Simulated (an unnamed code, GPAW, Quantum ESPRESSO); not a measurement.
# Bilayer H-TaS2: surface electronic structure, part 5 of 8

Aim: the bands that angle-resolved photoemission would see on bilayer H-TaS2, and the vacuum level. The plain 1×1 cell leaves out the charge-density wave that the real sheet forms.

unnamed code, Quantum ESPRESSO 7.5 and GPAW 26.7.0; DFT, PBEsol, plane-wave PAW, default files, scalar-relativistic (the session's first sound run).

So far, work function, upper face (eV): step 2 (relaxing the atoms, PBEsol) 6.05; step 3 (bands by layer, PBEsol) 6.05; step 4 (with spin–orbit coupling, PBEsol spin-orbit) 6.02; step 6 (Quantum ESPRESSO: planar potential) 6.04.

## (7) Projected DOS and spectra

Level of this step: DFT, PBEsol, plane waves, ultrasoft GBRV pseudopotentials, scalar-relativistic (Quantum ESPRESSO).

projwfc.x splits the states by atom and shell, which the spectra need, since each shell has its own cross section.

projwfc.in reads:

```
&projwfc
  prefix = 'pes'
  outdir = './tmp'
  filpdos = 'pes'
  ngauss = 0
  degauss = 0.01102
  DeltaE = 0.05
  Emin = -28.38
  Emax = 13.62
/
```

Command:

```console
$ OMP_NUM_THREADS=1 mpirun -n 8 projwfc.x -in projwfc.in > projwfc.out
```

The log of the run:

```text
[banner, memory and clock lines left out]
Program PROJWFC v.7.5 starts

          URL

     ./tmp/pes.save/

     IMPORTANT: XC functional enforced from input :
     Exchange-correlation= PBESOL
                           (   1   4  10   8   0   0   0)
     Any further DFT definition will be discarded
     Please, verify this is what you really want

     negative rho (up, down):  1.948E-01 0.000E+00

     Gaussian broadening (read from input): ngauss,degauss=   0    0.011020

     Calling projwave ....
     one sub-group per band group will be used

     linear algebra parallelized on   4 procs

  Problem Sizes
  natomwfc =           42
  nx       =           21
  nbnd     =           33
  nkstot   =           19
  npwx     =          906
  nkb      =          122

     Atomic states used for projection
     (read from pseudopotential files):

     state #   1: atom   1 (S  ), wfc  1 (l=0 m= 1)
     state #   2: atom   1 (S  ), wfc  2 (l=1 m= 1)
     state #   3: atom   1 (S  ), wfc  2 (l=1 m= 2)
     state #   4: atom   1 (S  ), wfc  2 (l=1 m= 3)
     state #   5: atom   2 (Ta ), wfc  1 (l=0 m= 1)
     state #   6: atom   2 (Ta ), wfc  2 (l=1 m= 1)
     state #   7: atom   2 (Ta ), wfc  2 (l=1 m= 2)
     state #   8: atom   2 (Ta ), wfc  2 (l=1 m= 3)
     state #   9: atom   2 (Ta ), wfc  3 (l=2 m= 1)
     state #  10: atom   2 (Ta ), wfc  3 (l=2 m= 2)
     state #  11: atom   2 (Ta ), wfc  3 (l=2 m= 3)
     state #  12: atom   2 (Ta ), wfc  3 (l=2 m= 4)
     state #  13: atom   2 (Ta ), wfc  3 (l=2 m= 5)
     state #  14: atom   2 (Ta ), wfc  4 (l=0 m= 1)
     state #  15: atom   2 (Ta ), wfc  5 (l=1 m= 1)
     state #  16: atom   2 (Ta ), wfc  5 (l=1 m= 2)
     state #  17: atom   2 (Ta ), wfc  5 (l=1 m= 3)
     state #  18: atom   3 (S  ), wfc  1 (l=0 m= 1)
     state #  19: atom   3 (S  ), wfc  2 (l=1 m= 1)
     state #  20: atom   3 (S  ), wfc  2 (l=1 m= 2)
     state #  21: atom   3 (S  ), wfc  2 (l=1 m= 3)
     state #  22: atom   4 (S  ), wfc  1 (l=0 m= 1)
     state #  23: atom   4 (S  ), wfc  2 (l=1 m= 1)
     state #  24: atom   4 (S  ), wfc  2 (l=1 m= 2)
     state #  25: atom   4 (S  ), wfc  2 (l=1 m= 3)
     state #  26: atom   5 (Ta ), wfc  1 (l=0 m= 1)
     state #  27: atom   5 (Ta ), wfc  2 (l=1 m= 1)
     state #  28: atom   5 (Ta ), wfc  2 (l=1 m= 2)
     state #  29: atom   5 (Ta ), wfc  2 (l=1 m= 3)
     state #  30: atom   5 (Ta ), wfc  3 (l=2 m= 1)
     state #  31: atom   5 (Ta ), wfc  3 (l=2 m= 2)
     state #  32: atom   5 (Ta ), wfc  3 (l=2 m= 3)
     state #  33: atom   5 (Ta ), wfc  3 (l=2 m= 4)
     state #  34: atom   5 (Ta ), wfc  3 (l=2 m= 5)
     state #  35: atom   5 (Ta ), wfc  4 (l=0 m= 1)
     state #  36: atom   5 (Ta ), wfc  5 (l=1 m= 1)
     state #  37: atom   5 (Ta ), wfc  5 (l=1 m= 2)
     state #  38: atom   5 (Ta ), wfc  5 (l=1 m= 3)
     state #  39: atom   6 (S  ), wfc  1 (l=0 m= 1)
     state #  40: atom   6 (S  ), wfc  2 (l=1 m= 1)
     state #  41: atom   6 (S  ), wfc  2 (l=1 m= 2)
     state #  42: atom   6 (S  ), wfc  2 (l=1 m= 3)

 k =   0.0000000000  0.0000000000  0.0000000000
==== e(   1) =   -66.33814 eV ====
     psi = 0.974*[#  26]+0.007*[#  23]+0.007*[#  40]+0.006*[#  35]+0.003*[#  30]
          +0.001*[#  22]+0.001*[#  39]
    |psi|^2 = 1.000
==== e(   2) =   -66.32068 eV ====
     psi = 0.974*[#   5]+0.007*[#  19]+0.007*[#   2]+0.006*[#  14]+0.003*[#   9]
          +0.001*[#   1]+0.001*[#  18]
    |psi|^2 = 1.000
==== e(   3) =   -32.83155 eV ====
     psi = 0.978*[#  27]+0.008*[#  36]+0.004*[#  22]+0.004*[#  39]+0.003*[#  23]
          +0.003*[#  40]
    |psi|^2 = 1.000
==== e(   4) =   -32.81661 eV ====
     psi = 0.978*[#   6]+0.008*[#  15]+0.004*[#  18]+0.004*[#   1]+0.003*[#   2]
          +0.003*[#  19]
    |psi|^2 = 1.000
==== e(   5) =   -32.71928 eV ====
     psi = 0.489*[#  28]+0.489*[#  29]+0.009*[#  37]+0.009*[#  38]
    |psi|^2 = 1.000
==== e(   6) =   -32.71928 eV ====
     psi = 0.489*[#  28]+0.489*[#  29]+0.009*[#  37]+0.009*[#  38]
    |psi|^2 = 1.000
==== e(   7) =   -32.70295 eV ====
     psi = 0.489*[#   7]+0.489*[#   8]+0.009*[#  16]+0.009*[#  17]
    |psi|^2 = 1.000
==== e(   8) =   -32.70295 eV ====
     psi = 0.489*[#   7]+0.489*[#   8]+0.009*[#  16]+0.009*[#  17]
    |psi|^2 = 1.000
==== e(   9) =   -12.60995 eV ====
     psi = 0.197*[#  14]+0.193*[#  35]+0.175*[#  18]+0.175*[#  22]+0.110*[#   1]
          +0.106*[#  39]+0.010*[#  36]+0.009*[#  15]+0.005*[#   5]+0.005*[#  26]
          +0.005*[#   2]+0.005*[#  40]+0.001*[#  19]+0.001*[#  23]
    |psi|^2 = 0.999
==== e(  10) =   -12.35579 eV ====
     psi = 0.191*[#  35]+0.188*[#  14]+0.150*[#   1]+0.149*[#  39]+0.133*[#  22]
          +0.128*[#  18]+0.013*[#  19]+0.013*[#  23]+0.006*[#   2]+0.006*[#  40]
          +0.006*[#   5]+0.006*[#  26]+0.004*[#  15]+0.003*[#  36]
    |psi|^2 = 0.999
==== e(  11) =   -11.00406 eV ====
     psi = 0.199*[#  15]+0.199*[#  36]+0.188*[#  39]+0.185*[#   1]+0.101*[#  18]
          +0.098*[#  22]+0.008*[#   6]+0.008*[#  27]+0.005*[#  35]+0.004*[#  14]

    |psi|^2 = 0.999
==== e(  12) =   -10.61556 eV ====
     psi = 0.179*[#  18]+0.177*[#  22]+0.170*[#  15]+0.169*[#  36]+0.142*[#  39]
          +0.140*[#   1]+0.008*[#   6]+0.008*[#  27]+0.002*[#  19]+0.001*[#  23]
          +0.001*[#  14]+0.001*[#  35]
    |psi|^2 = 0.998
==== e(  13) =    -4.46355 eV ====
     psi = 0.202*[#  23]+0.202*[#  19]+0.135*[#   9]+0.132*[#  30]+0.097*[#   2]
          +0.095*[#  40]+0.031*[#   1]+0.031*[#  39]+0.017*[#  35]+0.017*[#  14]
          +0.009*[#  18]+0.009*[#  22]+0.007*[#   5]+0.007*[#  26]
    |psi|^2 = 0.991
==== e(  14) =    -3.57896 eV ====
     psi = 0.168*[#  30]+0.164*[#   9]+0.163*[#   2]+0.162*[#  40]+0.079*[#  23]
          +0.078*[#  19]+0.041*[#  22]+0.041*[#  18]+0.023*[#  39]+0.022*[#   1]
          +0.016*[#  35]+0.016*[#  14]+0.006*[#   5]+0.006*[#  26]+0.001*[#  15]
          +0.001*[#  36]
    |psi|^2 = 0.988
==== e(  15) =    -0.94590 eV ====
     psi = 0.136*[#  33]+0.136*[#  34]+0.132*[#  12]+0.132*[#  13]+0.066*[#  24]
          +0.066*[#  25]+0.064*[#  20]+0.064*[#  21]+0.047*[#   3]+0.047*[#   4]
          +0.046*[#  41]+0.046*[#  42]+0.001*[#  16]+0.001*[#  17]+0.001*[#  37]
          +0.001*[#  38]
    |psi|^2 = 0.992
==== e(  16) =    -0.94590 eV ====
     psi = 0.136*[#  33]+0.136*[#  34]+0.132*[#  12]+0.132*[#  13]+0.066*[#  24]
          +0.066*[#  25]+0.064*[#  20]+0.064*[#  21]+0.047*[#   3]+0.047*[#   4]
          +0.046*[#  41]+0.046*[#  42]+0.001*[#  16]+0.001*[#  17]+0.001*[#  37]
          +0.001*[#  38]
    |psi|^2 = 0.992
[...]
psi = 0.139*[#  12]+0.139*[#  13]+0.136*[#  33]+0.136*[#  34]+0.059*[#  24]
          +0.059*[#  25]+0.056*[#  20]+0.056*[#  21]+0.054*[#   3]+0.054*[#   4]
[...]
+0.004*[#  34]+0.001*[#  16]+0.001*[#  17]
[...]
+0.004*[#  34]
[...]
+0.007*[#  17]+0.005*[#  37]+0.005*[#  38]
[...]
k =   0.0000000000  0.0962250449  0.0000000000
[...]
+0.002*[#  30]+0.002*[#  35]
[...]
+0.002*[#   9]+0.002*[#  14]
[...]
+0.003*[#  40]
[...]
+0.003*[#  19]
[...]
psi = 0.489*[#  28]+0.489*[#  29]+0.009*[#  37]+0.009*[#  38]
[...]
psi = 0.489*[#   7]+0.489*[#   8]+0.009*[#  16]+0.009*[#  17]
[...]
+0.004*[#  40]+0.001*[#  19]+0.001*[#  23]
[...]
+0.006*[#  40]+0.004*[#  15]+0.003*[#  36]
[...]
+0.003*[#  10]+0.003*[#  11]+0.003*[#  31]+0.003*[#  32]
[...]
+0.003*[#  31]+0.003*[#  32]+0.002*[#  19]+0.001*[#  23]
[...]
+0.009*[#  18]+0.009*[#  22]+0.006*[#   5]+0.006*[#  26]
[...]
+0.001*[#  36]
[...]
+0.001*[#  16]+0.001*[#  17]
[...]
+0.001*[#  37]+0.001*[#  38]+0.001*[#  40]
[...]
+0.003*[#  38]
[...]
+0.003*[#  38]
[...]
+0.006*[#  18]+0.006*[#  22]+0.001*[#   6]+0.001*[#  27]
[...]
+0.001*[#  39]
[...]
+0.061*[#  24]+0.061*[#  25]+0.002*[#  33]+0.002*[#  34]
[...]
+0.067*[#  20]+0.067*[#  21]
[...]
+0.001*[#  24]+0.001*[#  25]+0.001*[#  35]
[...]
+0.002*[#  22]+0.002*[#  23]+0.001*[#  24]+0.001*[#  25]
[...]
+0.001*[#  33]+0.001*[#  34]
[...]
+0.001*[#  37]+0.001*[#  38]
[...]
+0.004*[#  42]+0.002*[#  16]+0.002*[#  17]
[...]
k =   0.0000000000  0.1924500897  0.0000000000
[...]
+0.002*[#  19]+0.001*[#   3]+0.001*[#   4]
[...]
+0.001*[#   9]+0.001*[#   1]+0.001*[#  18]
[...]
+0.001*[#  25]+0.001*[#  41]+0.001*[#  42]
[...]
+0.001*[#   4]+0.001*[#  20]+0.001*[#  21]
[...]
+0.001*[#  20]+0.001*[#  21]+0.001*[#  24]+0.001*[#  25]
[...]
+0.003*[#  34]+0.002*[#  36]+0.001*[#   3]+0.001*[#   4]
[...]
+0.006*[#   6]+0.006*[#  27]+0.002*[#  19]+0.002*[#  23]
[...]
+0.002*[#  24]+0.002*[#  25]+0.001*[#  15]+0.001*[#  36]
[...]
+0.002*[#  23]+0.001*[#   5]+0.001*[#  26]
[...]
+0.063*[#  20]+0.063*[#  21]
[...]
+0.004*[#  39]+0.004*[#  37]+0.004*[#  38]
[...]
+0.002*[#  10]+0.002*[#  11]+0.001*[#  36]
[...]
+0.001*[#  19]+0.001*[#  20]+0.001*[#  21]
[...]
+0.002*[#  30]+0.002*[#  33]+0.002*[#  34]
[...]
k =   0.0000000000  0.2886751346  0.0000000000
[...]
+0.064*[#  41]+0.064*[#  42]
[...]
+0.001*[#  10]+0.001*[#  11]
[...]
k =   0.0000000000  0.3849001795  0.0000000000
[...]
k =   0.0000000000  0.4811252243  0.0000000000
[...]
k =   0.0000000000 -0.5773502692  0.0000000000
[...]
k =   0.0833333333  0.1443375673  0.0000000000
[...]
+0.001*[#  23]
[...]
+0.001*[#  13]
[...]
+0.002*[#   1]
[...]
+0.001*[#   1]+0.001*[#  40]
[...]
+0.001*[#  15]+0.001*[#  36]
[...]
+0.
[... cut ...]
[...]
+0.001*[#  37]+0.001*[#  38]
[...]
k =   0.1666666667  0.2886751346  0.0000000000
[...]
+0.003*[#   6]+0.003*[#  27]+0.002*[#  19]+0.002*[#  23]
[...]
+0.002*[#   7]+0.002*[#   8]+0.002*[#  28]+0.002*[#  29]
[...]
+0.001*[#  15]
[...]
+0.001*[#  29]+0.001*[#   7]+0.001*[#   8]
[...]
+0.001*[#  13]+0.001*[#  30]
[...]
+0.005*[#  30]+0.001*[#  12]+0.001*[#  13]+0.001*[#  18]
[...]
+0.005*[#  40]+0.004*[#   9]
[...]
+0.001*[#  29]
[...]
+0.001*[#   8]+0.001*[#  31]+0.001*[#  32]
[...]
+0.003*[#  27]+0.003*[#  36]+0.002*[#   9]+0.001*[#  18]
[...]
+0.002*[#   1]+0.002*[#   6]
[...]
+0.002*[#  17]
[...]
+0.002*[#  38]+0.001*[#  35]
[...]
+0.004*[#  11]
[...]
+0.002*[#  16]+0.002*[#  17]+0.002*[#   1]+0.001*[#  22]
[...]
+0.004*[#  22]+0.004*[#   9]+0.002*[#  14]
[...]
+0.003*[#  23]+0.003*[#   1]+0.002*[#  15]
[...]
+0.006*[#  36]+0.003*[#  35]+0.001*[#  14]
[...]
+0.001*[#  16]+0.001*[#  17]+0.001*[#  18]
[...]
+0.001*[#  36]
[...]
k =   0.1666666667  0.3849001795  0.0000000000
[...]
|psi|^2 = 1.000
==== e(   6) =   -32.78994 eV ====
     psi = 0.488*[#   7]+0.488*[#   8]+0.006*[#  16]+0.006*[#  17]+0.002*[#   3]
[...]
|psi|^2 = 1.000
==== e(   7) =   -32.78249 eV ====
     psi = 0.980*[#  27]+0.003*[#  24]+0.003*[#  25]+0.003*[#  41]+0.003*[#  42]
          +0.002*[#  22]+0.002*[#  39]+0.001*[#  36]
    |psi|^2 = 1.000
==== e(   8) =   -32.76743 eV ====
     psi = 0.980*[#   6]+0.003*[#   3]+0.003*[#   4]+0.003*[#  20]+0.003*[#  21]
          +0.002*[#   1]+0.002*[#  18]+0.001*[#  15]
    |psi|^2 = 1.000
==== e(   9) =   -11.18810 eV ====
     psi = 0.225*[#  22]+0.218*[#  18]+0.081*[#   1]+0.075*[#  39]+0.057*[#  37]
[...]
+0.002*[#  10]+0.002*[#  11]+0.001*[#  19]+0.001*[#  23]
    |psi|^2 = 0.999
==== e(  10) =   -10.98643 eV ====
     psi = 0.168*[#   1]+0.158*[#  39]+0.147*[#  22]+0.139*[#  18]+0.055*[#  16]
[...]
+0.003*[#   7]+0.003*[#   8]+0.003*[#  28]+0.003*[#  29]
    |psi|^2 = 0.999
==== e(  11) =   -10.48738 eV ====
     psi = 0.259*[#  39]+0.259*[#   1]+0.110*[#  18]+0.095*[#  22]+0.051*[#  15]
[...]
+0.003*[#  37]+0.003*[#  38]+0.002*[#  16]+0.002*[#  17]+0.002*[#  35]
          +0.002*[#   6]+0.002*[#  14]+0.002*[#  27]+0.001*[#   2]+0.001*[#  33]
          +0.001*[#  34]+0.001*[#  40]
    |psi|^2 = 0.999
==== e(  12) =   -10.31804 eV ====
     psi = 0.205*[#  18]+0.203*[#  22]+0.184*[#  39]+0.167*[#   1]+0.041*[#  31]
          +0.041*[#  32]+0.040*[#  10]+0.040*[#  11]+0.035*[#  36]+0.032*[#  15]
          +0.002*[#   6]+0.002*[#  27]+0.001*[#  19]+0.001*[#  23]
    |psi|^2 = 0.999
==== e(  13) =    -3.60162 eV ====
     psi = 0.072*[#  24]+0.072*[#  25]+0.070*[#  19]+0.069*[#  20]+0.069*[#  21]
          +0.067*[#  23]+0.058*[#  12]+0.058*[#  13]+0.056*[#  33]+0.056*[#  34]
          +0.035*[#   3]+0.035*[#   4]+0.032*[#  41]+0.032*[#  42]+0.031*[#  30]
          +0.031*[#   9]+0.024*[#  14]+0.023*[#  35]+0.021*[#   2]+0.019*[#  40]
          +0.010*[#  16]+0.010*[#  17]+0.010*[#  37]+0.010*[#  38]+0.002*[#  18]
          +0.002*[#  36]+0.002*[#  22]+0.002*[#  31]+0.002*[#  32]+0.002*[#   1]
          +0.002*[#  15]+0.002*[#  10]+0.002*[#  11]+0.001*[#   7]+0
```

Numbers from this step:

* share of occupied states in no projected shell: 0.0068 of the occupied states in the window
* DOS at the Fermi level: 4.636 states/eV/cell

This run's widths, added to any smearing of the DOS itself: Gaussian 0.15 eV, Lorentzian 0.05 eV plus 0.03 an eV of depth. The intensity by binding energy, zero at the Fermi level; values in % of the maximum within 13 eV:

| binding energy (eV) | 21.2 eV | 100 eV | 900 eV | 1486.7 eV | 9251.7 eV |
| --- | --- | --- | --- | --- | --- |
| -1 | 0.692 | 0.669 | 0.685 | 0.670 | 0.485 |
| 0 | 54.0 | 20.2 | 41.9 | 48.0 | 38.5 |
| 1 | 25.4 | 43.1 | 29.2 | 23.3 | 11.6 |
| 2 | 58.0 | 65.5 | 53.2 | 49.1 | 31.4 |
| 3 | 72.1 | 74.4 | 68.0 | 64.0 | 42.5 |
| 4 | 62.4 | 75.1 | 65.6 | 60.6 | 42.8 |
| 5 | 43.6 | 43.4 | 42.7 | 40.8 | 30.6 |
| 6 | 9.78 | 10.6 | 10.6 | 9.89 | 7.73 |
| 7 | 0.970 | 1.26 | 1.31 | 1.25 | 1.02 |
| 8 | 0.444 | 0.817 | 0.948 | 0.920 | 0.823 |
| 9 | 0.265 | 0.871 | 1.13 | 1.11 | 1.07 |
| 10 | 0.179 | 1.44 | 2.01 | 2.00 | 2.00 |
| 11 | - | 4.71 | 6.81 | 6.81 | 6.83 |
| 12 | - | 67.3 | 97.3 | 97.3 | 96.9 |
| 13 | - | 19.3 | 29.8 | 29.9 | 33.4 |
| 14 | - | 6.92 | 10.6 | 10.6 | 13.2 |
| 15 | - | 1.23 | 1.83 | 1.84 | 2.07 |
| 16 | - | 0.573 | 0.835 | 0.834 | 0.904 |

Spectra as before, but with a recipe of its own (widths, and in some runs the light), which changes peak heights and what is resolved: Gaussian 0.15 eV, Lorentzian 0.05 eV plus 0.03 times the binding energy, unpolarised light, analyser at 54.7°, emission 75° from the normal, Fermi edge at 300 K; some photon energies differ too.

(Part 5 of 8 ends here.)

[Logs are printed without paths, hosts, clocks, repeated set-up lines and the standing remarks that a program may print on its own settings, such as how far it seeks lower states.]

[Hosts, paths, dates, database ids (printed as entryN), source tags and the programs' standing remarks are cut or masked in the printed files.]

[Maps of the electrostatic potential energy from the unnamed code leave out the sawtooth potential of an applied field or a dipole correction, so their vacuum need not be flat; work functions include it.]
